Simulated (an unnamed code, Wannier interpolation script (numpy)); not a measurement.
# AlPt: Hall response under strain, part 2 of 2

How sensitive is the Hall response of AlPt to the lattice?

unnamed code; PBEsol, plane waves, spinors with spin–orbit coupling; Wannier interpolation.

So far. Step 6 (Overlaps and projections): The run wrote the overlaps, projections and energies for the next step. Step 8 (Self-consistent run, the unnamed code): The run, held to time reversal, converged; its Fermi energy lies at 16.85 eV on this program's zero.

### Step 9. Wannier functions

Level of this step: PBEsol plane-wave DFT on spinors with spin-orbit coupling, PAW potentials; Wannier functions (unnamed code).

The Wannier step is made anew for this run.

Trial orbitals: Al 3s, Al 3p, Pt 6s, Pt 6p and Pt 5d (26 spinor functions). The windows are counted from the Fermi energy of the run before: outer to 41.3 eV above it, frozen to 3.0 eV.

input.yaml

```yaml
crystal:
  lattice:
    - [3.15529592, 0.0, 0.0]
    - [0.0, 3.15529592, 0.0]
    - [0.0, 0.0, 2.96788416]
  atoms:
    - { symbol: Al, position: [0.0, 0.0, 0.0] }
    - { symbol: Pt, position: [0.5, 0.5, 0.5] }
kpoints:
  mp_grid: { grid: [7, 7, 7] }
scf:
  occupations: { method: fermi_dirac, width: 0.05 }
  n_extra_bands: 15
  max_iter: 120
hamiltonian:
  xc: pbesol
magnetization:
  noncollinear: true
  spin_orbit: true
checkpoint:
  read: ck
output:
  wannier:
    kmesh: [4, 4, 5]
    projections:
      - { species: Al, l: s, shell: 3 }
      - { species: Al, l: p, shell: 3 }
      - { species: Pt, l: s, shell: 6 }
      - { species: Pt, l: p, shell: 6 }
      - { species: Pt, l: d, shell: 5 }
    seedname: w
    disentanglement: { window: [5.1, 58.17], frozen_window: [5.1, 19.85] }
```

Launch:

```
> dft run input.yaml --threads 4 --pin off --max-ram 9216MiB --backend cpu --events-out ev --progress --plain --runs-dir out
```

Numbers of over 12 decimals in the logs are rounded to 6 here.

The log of the run:

```text
[...]
Crystal: 2 atoms, lattice volume = 29.548 Å³
Basis set: ecut = 420 eV, 577 PW (Γ)
Bands: 36, of which v1, the nominal top of the filled ones, is band 21 counted from 1 (20 counted from 0)
Symmetry: 16 space group operations + 16 with time reversal
[...]
k-points: 40 of 343
Projection manifold: j_resolved (fully-relativistic pseudo-atomic orbitals)
[...]
k-point 0: bands = [... 17 lower, 14.0870, 14.7840, 14.7840, 19.6168, 19.6168, 20.3275, 20.3275, 21.9438, ... 11 higher]
  k-point 1: bands = [... 17 lower, 13.7654, 14.4563, 14.4563, 19.6899, 19.6899, 20.5129, 20.5129, 21.0597, ... 11 higher]
  k-point 2: bands = [... 17 lower, 13.2922, 14.2854, 14.2854, 17.3926, 17.3926, 22.0419, 22.0419, 22.7149, ... 11 higher]
  k-point 39: bands = [... 17 lower, 15.0749, 16.5630, 16.5630, 17.9308, 17.9308, 18.5647, 18.5647, 19.2104, ... 11 higher]
[key lines of the parts left out:]
SCF converged after 3 iterations
Magnetization: |M| = 0.0000 μB,  M = (+0.0000, +0.0000, +0.0000) μB
Free energy (F): -12944.110577 eV
Fermi energy:    16.853295 eV
```

It took 7 s on 4 threads of AMD EPYC 9R14 (Zen 4), shared host; peak memory 0.58 GiB.

The run wrote the overlaps, projections and energies for the next step.

### Step 10. Sums over the zone

The script again builds its own model from the overlaps and sums it.

berry.in

```
seed = w
model = projections
fermi_energy = 16.85328
temperature = 300
threads = 4
electrons = 13
meshes = 24 24 30  52 52 65  76 76 95
reduce_mesh = true
outer_window = 5.1 57.46
frozen_window = 5.1 19.85
subspace_iterations = 15
spread_steps = 150
start = atomic
broadening = 0.1
bands_file = bands.tsv
path = 0 0 0  0 0.5 0  0.5 0.5 0  0 0 0  0 0 0.5  0 0.5 0.5
check_window = 1.5
```

Launch:

```
> python berry.py berry.in
```

The log of the run:

```text
Wannier interpolation of Berry-phase quantities

 bands 76, functions 26, k-points 80 (4 4 5), neighbours 6
 states in the outer window: 56 to 66; frozen: 14 to 18
 subspace: Omega_I = 20.7832 A^2 after 15 iterations; least singular value of the projections 9.01e-02; spread descent 40 steps; share on the trial orbitals 0.9834
 total spread 34.6061 A^2
   n      centre (A)                     spread (A^2)
   1    0.0000    0.0000    0.0000     1.3337
   2    0.0000    0.0000    0.0000     1.3337
   3    0.0000    0.0000    0.0000     1.3686
   4    0.0000    0.0000    0.0000     1.3686
   5    0.0000    0.0000    0.0000     1.3405
   6    0.0000    0.0000    0.0000     1.3405
[...]
sums are averaged over 32 operations of the point group (16 with time reversal)
 Fermi level of the model for 13 electrons at 300 K: 16.7826 eV (-71 meV from the typed one)

 bands on the path within 1.5 eV of the Fermi level: miss against the run's own, r.m.s. 40.7 meV, largest 153 meV (262 levels)
 model ready after 5 s

 anomalous Hall conductivity at the Fermi level (S/cm)
   mesh            T = 0: yz          zx          xy    |  T: yz          zx          xy       seconds   points summed
   24   24   30          0.0         0.0         0.0  |         0.0         0.0         0.0       3.6     17280
   52   52   65          0.0         0.0         0.0  |         0.0         0.0         0.0       3.2     15680
   76   76   95          0.0         0.0         0.0  |         0.0         0.0         0.0       8.8     44000
 mesh 24 24 30: spin Hall z:xy x:yz y:zx     458.6     438.9     435.2; orbital    -223.3    -182.8    -304.0; Nernst   0.000   0.000   0.000
 mesh 52 52 65: spin Hall z:xy x:yz y:zx     456.3     425.0     418.1; orbital    -224.4     -92.5    -301.5; Nernst   0.000   0.000   0.000
 mesh 76 76 95: spin Hall z:xy x:yz y:zx     456.5     431.7     425.1; orbital    -223.0    -124.9    -300.8; Nernst   0.000   0.000   0.000
 largest part removed by the averaging on the shifted mesh 24 24 30 (noise of model and mesh): ahc 0, shc 14, ohc 30

 at the Fermi level, T = 300 K: states below 13.000, density of states 0.784 /eV a cell
[...]
plasma energies xx yy zz (eV):    7.743    7.743    6.593
[...]
spin Hall conductivity ((hbar/e) S/cm); rows current, columns field
   x         0.0        0.0        0.0
             0.0        0.0      431.7
             0.0     -425.1        0.0
   y         0.0        0.0     -431.7
             0.0        0.0        0.0
           425.1        0.0        0.0
   z         0.0      456.5        0.0
          -456.5        0.0        0.0
             0.0        0.0        0.0
 orbital (atom-centred) Hall conductivity ((hbar/e) S/cm); rows current, columns field
   x         0.0        0.0        0.0
             0.0        0.0     -124.9
             0.0      300.8        0.0
   y         0.0        0.0      124.9
             0.0        0.0        0.0
          -300.8        0.0        0.0
   z         0.0     -223.0        0.0
           223.0        0.0        0.0
             0.0        0.0        0.0
[...]
done after 21 s
```

The job ended after 21 s (4 threads; peak memory 0.27 GiB).

Counting electrons on the dense mesh moves the Fermi energy by -71 meV from the typed one; the mesh and smearing of the self-consistent run and the miss of the model all enter. All sums of the script use the moved value.

The model follows the run's bands within 1.5 eV of the Fermi energy to 41 meV r.m.s. and 153 meV at worst, inside the 50 and 400 meV that were set as limits.

On the meshes from coarse to fine the spin Hall component z:xy at 300 K reads 459, 456 and 456 (hbar/e) S/cm. The last step changes it by under 1 %, so at the Fermi energy the sum has settled for this model.

### Step 11. Results

```json
{"comparison": "none obtained"}
```

What this shows: Fewer than two runs gave values that stand (unstrained: the model missed its limits and volume strain +0.030: the model missed its limits), so the series gives no comparison.

[Logs and program files are shortened in this print: banners, set-up blocks, solver, clock and traceback lines can be left out without a mark of their own.]

[Logs are printed without paths, hosts, clocks, repeated set-up lines and the standing remarks that a program may print on its own settings, such as how far it seeks lower states.]

[Hosts, paths, dates, database ids (printed as entryN), source tags and the programs' standing remarks are cut or masked in the printed files.]

[Where a cell is said to come from a database of computed structures, the database is the Materials Project.]

[Lattice constants of own cells that a recipe calls measured were typed without a cited source.]
